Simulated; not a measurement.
**BP (F-43m): P_B, q = +1**

Wanted: the geometry of P_B at charge +1 in BP (F-43m), and the states that it brings. We take a cell of 64 host atoms with 1 B taken out and 1 P put in.

Program: an electronic-structure code. Level of theory: plane-wave PAW DFT, LDA; relaxation and single points of a defect supercell at fixed charge in a uniform background. Results are calculated unless marked as measured.

Report form: the programs' logs are mostly left out.

### 1. The starting structure

The cell holds 64 atoms: 31 B and 33 P. Cell: a = 8.982 Å, b = 8.982 Å, c = 8.982 Å, α = 90.0°, β = 90.0°, γ = 90.0°. It derives from BP (space group F-43m). Nearest the centre at fractional (0.500, 0.500, 0.500): P57 at 0.00 Å, P31 at 1.94 Å, P53 at 1.94 Å, P8 at 1.94 Å, P46 at 1.94 Å, B50 at 3.18 Å, B28 at 3.18 Å, B12 at 3.18 Å. The cell carries charge +1.

Screening for the image-charge correction: ε∞ = 9.31, ε0 = 9.42, computed on the host (DFPT, PBEsol, on the r2SCAN cell), and a cell off the functional's own equilibrium shifts the ionic part.

The cell's shortest repeat is 9.0 Å.

The total moment is held at 1 μB.

### 2. Geometry, LDA

Random displacements of about 0.05 Å break the site symmetry at the start, so that the relaxation can reach a distorted minimum if there is one. Forces are taken at the zone centre alone. The cell holds 1 electron fewer than the neutral one, with a uniform background that keeps it neutral on the whole. The electron count is odd, so at least one spin is unpaired; this run locks the moment at 1 μB.

Contents of qp1_M1.relax_smeared/input.yaml:

```yaml
crystal:
  lattice:
    - [8.98158614, 0.0, 0.0]
    - [0.0, 0.0, -8.98158614]
    - [0.0, 8.98158614, 0.0]
  atoms:
    - { symbol: B, position: [0.0, 0.0, 0.0] }
    - { symbol: B, position: [0.0, 0.25, 0.25] }
    - { symbol: B, position: [0.25, 0.0, 0.25] }
    - { symbol: B, position: [0.25, 0.25, 0.0] }
    - { symbol: P, position: [0.125, 0.125, 0.375] }
    - { symbol: P, position: [0.125, 0.375, 0.125] }
    - { symbol: P, position: [0.375, 0.125, 0.125] }
    - { symbol: P, position: [0.375, 0.375, 0.375] }
    - { symbol: B, position: [0.0, 0.0, 0.5] }
    - { symbol: B, position: [0.0, 0.25, 0.75] }
    - { symbol: B, position: [0.25, 0.0, 0.75] }
    - { symbol: B, position: [0.25, 0.25, 0.5] }
    - { symbol: P, position: [0.125, 0.125, 0.875] }
    - { symbol: P, position: [0.125, 0.375, 0.625] }
    - { symbol: P, position: [0.375, 0.125, 0.625] }
    - { symbol: P, position: [0.375, 0.375, 0.875] }
    - { symbol: B, position: [0.0, 0.5, 0.0] }
    - { symbol: B, position: [0.0, 0.75, 0.25] }
    - { symbol: B, position: [0.25, 0.5, 0.25] }
    - { symbol: B, position: [0.25, 0.75, 0.0] }
    - { symbol: P, position: [0.125, 0.625, 0.375] }
    - { symbol: P, position: [0.125, 0.875, 0.125] }
    - { symbol: P, position: [0.375, 0.625, 0.125] }
    - { symbol: P, position: [0.375, 0.875, 0.375] }
    - { symbol: B, position: [0.0, 0.5, 0.5] }
    - { symbol: B, position: [0.0, 0.75, 0.75] }
    - { symbol: B, position: [0.25, 0.5, 0.75] }
    - { symbol: B, position: [0.25, 0.75, 0.5] }
    - { symbol: P, position: [0.125, 0.625, 0.875] }
    - { symbol: P, position: [0.125, 0.875, 0.625] }
    - { symbol: P, position: [0.375, 0.625, 0.625] }
    - { symbol: P, position: [0.375, 0.875, 0.875] }
    - { symbol: B, position: [0.5, 0.0, 0.0] }
    - { symbol: B, position: [0.5, 0.25, 0.25] }
    - { symbol: B, position: [0.75, 0.0, 0.25] }
    - { symbol: B, position: [0.75, 0.25, 0.0] }
    - { symbol: P, position: [0.625, 0.125, 0.375] }
    - { symbol: P, position: [0.625, 0.375, 0.125] }
    - { symbol: P, position: [0.875, 0.125, 0.125] }
    - { symbol: P, position: [0.875, 0.375, 0.375] }
    - { symbol: B, position: [0.5, 0.0, 0.5] }
    - { symbol: B, position: [0.5, 0.25, 0.75] }
    - { symbol: B, position: [0.75, 0.0, 0.75] }
    - { symbol: B, position: [0.75, 0.25, 0.5] }
    - { symbol: P, position: [0.625, 0.125, 0.875] }
    - { symbol: P, position: [0.625, 0.375, 0.625] }
    - { symbol: P, position: [0.875, 0.125, 0.625] }
    - { symbol: P, position: [0.875, 0.375, 0.875] }
    - { symbol: B, position: [0.5, 0.5, 0.0] }
    - { symbol: B, position: [0.5, 0.75, 0.25] }
    - { symbol: B, position: [0.75, 0.5, 0.25] }
    - { symbol: B, position: [0.75, 0.75, 0.0] }
    - { symbol: P, position: [0.625, 0.625, 0.375] }
    - { symbol: P, position: [0.625, 0.875, 0.125] }
    - { symbol: P, position: [0.875, 0.625, 0.125] }
    - { symbol: P, position: [0.875, 0.875, 0.375] }
    - { symbol: P, position: [0.5, 0.5, 0.5] }
    - { symbol: B, position: [0.5, 0.75, 0.75] }
    - { symbol: B, position: [0.75, 0.5, 0.75] }
    - { symbol: B, position: [0.75, 0.75, 0.5] }
    - { symbol: P, position: [0.625, 0.625, 0.875] }
    - { symbol: P, position: [0.625, 0.875, 0.625] }
    - { symbol: P, position: [0.875, 0.625, 0.625] }
    - { symbol: P, position: [0.875, 0.875, 0.875] }
  host:
    repeats: [2, 2, 2]
    atoms:
      - { symbol: B, position: [0.0, 0.0, 0.0] }
      - { symbol: B, position: [0.0, 0.5, 0.5] }
      # ... 6 more atoms of the perfect host
total_charge: 1
basis:
  ecutwfc: 420
  xc_grid: 2
hamiltonian:
  xc: lda
kpoints:
  mp_grid: { grid: [1, 1, 1] }
magnetization:
  spin_polarized: true
  initial_magnetization: 1
  spin_locking: { lock_magnetization: hard }
scf:
  occupations: { method: fermi_dirac, width: 0.01 }
  max_iter: 100
output:
  forces: true
  charged_corrections:
    epsilon: 9.31
    static_epsilon: 9.42
    defect_position: [0.5, 0.5, 0.5]
relax:
  f_tol: 0.01
  max_steps: 80
  random_displacement: { amplitude: 0.05, seed: 1361 }
checkpoint:
  write: "../qp1_M1.relax_smeared.run"
  compress: false
  write_wavefunctions: true
  write_every: 100000
```

Run with:

```
dft run input.yaml --threads 4 --pin off --max-ram 9420MiB --backend cpu --events-out ev --progress --plain --runs-dir out
```

Wall time 50 s (4 threads of Arm Neoverse N1, shared host); peak memory 1.1 GiB.

Step by step:

```
step  energy less that of the first step (eV)  largest force component (eV/Å)
   1                                   0.0000                          3.7126
   2                                  -3.2228                          1.1425
   3                                  -3.8178                          0.3003
   4                                  -3.8300                          0.0209
   5                                  -3.8301                          0.0008
```

The atoms that moved most (Å, from the sites as typed, ahead of the random displacement, the mean shift of all atoms taken out):

```
atom      dx      dy      dz  length
 P53   0.133  -0.133  -0.133   0.230
 P46   0.133   0.133   0.133   0.230
 P31  -0.133   0.133  -0.133   0.230
  P8  -0.133  -0.133   0.133   0.230
 B60   0.024   0.011  -0.024   0.036
 B59   0.024   0.024  -0.011   0.036
 B50  -0.011  -0.024  -0.024   0.036
 B34   0.011  -0.024   0.024   0.036
```

The largest force component ends at 0.0008 eV/Å, within the tolerance of 0.01 eV/Å. The energy fell by 3.83 eV, counted from the randomly displaced start.

Neighbours of P57 at the end:

```
atom  distance (Å)
 P53         2.174
 P31         2.174
  P8         2.174
 P46         2.174
 B58         3.210
 B51         3.210
 B60         3.210
 B50         3.210
 B28         3.210
 B44         3.210
 B19         3.210
 B34         3.210
 B59         3.210
 B12         3.210
 B42         3.210
 B27         3.210
```

### 3. Single point

The relaxed structure is kept and the sampling changed to a 2×2×2 shifted mesh. This run also reports how far each state near the gap is spread, and the spin density at the nuclei.

The sampling is now a 2×2×2 shifted mesh.

Contents of qp1_M1.point/input.yaml:

```yaml
crystal:
  checkpoint: "../qp1_M1.relax_smeared.run"
  host: checkpoint
total_charge: 1
basis:
  ecutwfc: 420
  xc_grid: 2
hamiltonian:
  xc: lda
kpoints:
  mp_grid: { grid: [2, 2, 2], shift: [0.5, 0.5, 0.5] }
magnetization:
  spin_polarized: true
  initial_magnetization: 1
  spin_locking: { lock_magnetization: hard }
scf:
  occupations: { method: fermi_dirac, width: 0.01 }
  max_iter: 100
output:
  forces: true
  eigenvalues: true
  charged_corrections:
    epsilon: 9.31
    static_epsilon: 9.42
    defect_position: [0.5, 0.5, 0.5]
  eigenstates: { localisation: true }
  populations: true
  efg: {}
checkpoint:
  write: "../qp1_M1.point.run"
  compress: false
  write_wavefunctions: false
  write_every: 100000
```

The job ended after 2.6 min (4 threads; peak memory 2.9 GiB).

Under LDA at a 2×2×2 shifted mesh the largest force component on this structure is 0.12 eV/Å, so it isn't at rest in these settings.

From eigenstates.tsv, first k-point; energies on the run's zero. The participation number counts the atoms that a state is spread over, of 64; bands count from 0.

```
spin  band  energy (eV)  occupation  participation  largest share on  share
down   122        8.099        1.00           50.4               B33   0.04
down   123        8.449        1.00           53.7                B1   0.04
down   124        8.449        1.00           53.7                B1   0.04
down   125        8.477        1.00           54.0                B9   0.03
down   126        9.163        1.00           62.8                B1   0.02
down   127        9.163        1.00           62.8               B49   0.02
down   128       10.757        0.00           34.4               P57   0.08
down   129       11.123        0.00           48.2               P57   0.07
down   130       11.123        0.00           48.2               P57   0.07
down   131       11.510        0.00           43.7                P8   0.07
down   132       11.569        0.00           49.7               P57   0.06
  up   123        8.437        1.00           53.5                B1   0.04
  up   124        8.437        1.00           53.5                B1   0.04
  up   125        8.466        1.00           54.0                B9   0.03
  up   126        9.150        1.00           62.7                B1   0.02
  up   127        9.150        1.00           62.7               B49   0.02
  up   128       10.687        1.00           33.1               P57   0.08
  up   129       11.098        0.00           46.0               P57   0.08
  up   130       11.098        0.00           46.0               P57   0.08
  up   131       11.467        0.00           40.4                P8   0.08
  up   132       11.535        0.00           48.8               P57   0.06
  up   133       11.535        0.00           48.8               P57   0.06
```

Under LDA at the first k-point of a 2×2×2 shifted mesh, the highest filled state is spin up, spread over 33 of 64 atoms, and the lowest empty one, 0.07 eV above it, is spin down, spread over 34 of 64 atoms.

Löwdin populations of the atoms near the centre, and their excess over far atoms of the same element, which can also hold differences between inequivalent host sites (the log counts sites from 0):

```
atom  distance from the centre (Å)  electrons  excess
 P57                          0.01      4.737   0.526
 P46                          2.17      4.269   0.058
 P31                          2.17      4.269   0.058
 P53                          2.18      4.269   0.058
  P8                          2.18      4.269   0.058
 B59                          3.20      3.714   0.011
 B42                          3.20      3.714   0.011
 B58                          3.21      3.714   0.011
```

The largest moments in the atoms' spheres: P57 0.06, P46 0.02, P53 0.02, P8 0.02, P31 0.02, B9 0.01 μB.

Isotropic hyperfine couplings from the contact spin densities (Fermi contact term with core polarisation, no dipolar part), the largest:

```
atom  isotope  distance from the centre (Å)  contact spin density (e/Å³)  A (MHz)
 P57      31P                          0.01                         4.30   1153.5
 P46      31P                          2.17                        0.279     74.9
  P8      31P                          2.18                        0.279     74.9
 P53      31P                          2.18                        0.279     74.9
 P31      31P                          2.17                        0.279     74.8
  B9      11B                          6.35                        0.208     44.3
 B17      11B                          6.34                        0.208     44.3
 B33      11B                          6.35                        0.208     44.3
 B25      11B                          4.49                        0.160     34.0
 B41      11B                          4.49                        0.160     34.0
```

### 4. A twin run

The first relaxation is repeated from another random start, with a change in its input.

Contents of qp1_M1.try0/input.yaml:

```yaml
crystal:
  lattice:
    - [8.98158614, 0.0, 0.0]
    - [0.0, 0.0, -8.98158614]
    - [0.0, 8.98158614, 0.0]
  atoms:
    - { symbol: B, position: [0.0, 0.0, 0.0] }
    - { symbol: B, position: [0.0, 0.25, 0.25] }
[... 5 atom lines left out ...]
    - { symbol: P, position: [0.375, 0.375, 0.375] }
[... 3 atom lines left out ...]
    - { symbol: B, position: [0.25, 0.25, 0.5] }
[... 6 atom lines left out ...]
    - { symbol: B, position: [0.25, 0.5, 0.25] }
[... 8 atom lines left out ...]
    - { symbol: B, position: [0.25, 0.75, 0.5] }
[... 2 atom lines left out ...]
    - { symbol: P, position: [0.375, 0.625, 0.625] }
[... 2 atom lines left out ...]
    - { symbol: B, position: [0.5, 0.25, 0.25] }
[... 11 atom lines left out ...]
    - { symbol: P, position: [0.625, 0.375, 0.625] }
[... 3 atom lines left out ...]
    - { symbol: B, position: [0.5, 0.75, 0.25] }
[... 2 atom lines left out ...]
    - { symbol: P, position: [0.625, 0.625, 0.375] }
[... 3 atom lines left out ...]
    - { symbol: P, position: [0.5, 0.5, 0.5] }
    - { symbol: B, position: [0.5, 0.75, 0.75] }
[... 1 atom line left out ...]
    - { symbol: B, position: [0.75, 0.75, 0.5] }
[... 3 atom lines left out ...]
    - { symbol: P, position: [0.875, 0.875, 0.875] }
  host:
    repeats: [2, 2, 2]
    atoms:
      - { symbol: B, position: [0.0, 0.0, 0.0] }
      - { symbol: B, position: [0.0, 0.5, 0.5] }
      # ... 6 more atoms of the perfect host
total_charge: 1
basis:
  ecutwfc: 420
  xc_grid: 2
hamiltonian:
  xc: lda
kpoints:
  mp_grid: { grid: [1, 1, 1] }
magnetization:
  spin_polarized: true
  initial_magnetization: 1
  spin_locking: { lock_magnetization: hard }
scf:
  occupations: { method: fermi_dirac, width: 0.1 }
  max_iter: 100
output:
  forces: true
  charged_corrections:
    epsilon: 9.31
    static_epsilon: 9.42
    defect_position: [0.5, 0.5, 0.5]
relax:
  f_tol: 0.01
  max_steps: 40
  random_displacement: { amplitude: 0.05, seed: 1460 }
```

Elapsed: 44 s, on 4 threads; peak memory 1 GiB.

The run converged with other settings, drawn as a test and not checked for convergence; the results below rest on the first set.

What was changed: wide smearing.

Its energy stands 0.032 eV below that of the sound run, in free energy, which holds the smearing's entropy term.

From the caveats of place-levels on the LDA run of this state at a 2×2×2 shifted mesh, each cut to its opening words:

- charge +1 (1 μB): how wide its charge is, is not read beside other atoms or cores, and a band state would take no correction

### 5. Outcome

| Property | Result |
| --- | --- |
| charge | +1 |
| total moment | 1.00 μB, locked in the input |
| energy gained in the first finished relaxation of this state as set up | 3.83 eV, from the randomly displaced start |
| largest displacement from the ideal sites | 0.23 Å |
| neighbours of P57 | P 2.17, P 2.17, P 2.17, P 2.17, B 3.21, B 3.21, B 3.21, B 3.21, B 3.21, B 3.21, B 3.21, B 3.21, B 3.21, B 3.21 Å |
| move of P57 off its site | 0.00 Å |
| highest filled state at the first k-point | spin up, spread over 33 of 64 atoms |
| lowest empty state at the first k-point | 0.07 eV above it, spin down, spread over 34 of 64 atoms |

In words: At charge +1 the cell relaxes by 3.83 eV from its start (a figure that depends in part on that start) in its first finished relaxation; after the last one (LDA) atoms stand up to 0.23 Å from the ideal sites; at the first k-point the highest filled state is spread over 33 of 64 atoms and the lowest empty one lies 0.07 eV above it. place-levels (LDA) holds charge +1 at 1 μB, and puts (+1/0) at 0.88 eV above the valence top, with a gap of 1.14 eV. The energy fell by 3.830 eV from the randomly displaced start; against the sites as typed, P53 ends farthest off, by 0.23 Å, once the mean shift is taken out. Against a neutral run at the same places, place-levels reads the difference in charge as wide (2.61 Å where it is widest against the cell, wide from 1.56 Å); the carrier so read can be that of either run. Under LDA the spin or a carrier reads as spread out; as far as it is, those hyperfine couplings shrink as the cell grows and aren't those of a centre alone. Limits: the images are only 9.0 Å apart; LDA makes the gap too small and tends to spread out bound carriers; force components of up to 0.12 eV/Å remain in a run at the final settings.

[Logs are printed without paths, hosts, clocks, repeated set-up lines and the standing remarks that a program may print on its own settings, such as how far it seeks lower states.]

[Hosts, paths, dates, database ids (printed as entryN), source tags and the programs' standing remarks are cut or masked in the printed files.]

[A defect's name tells the site on which it was built; relaxed atoms can leave that site.]

[For some hosts the program warned that the k-mesh of the response run may be too coarse for force constants and the static dielectric constant; such warnings are not shown here.]
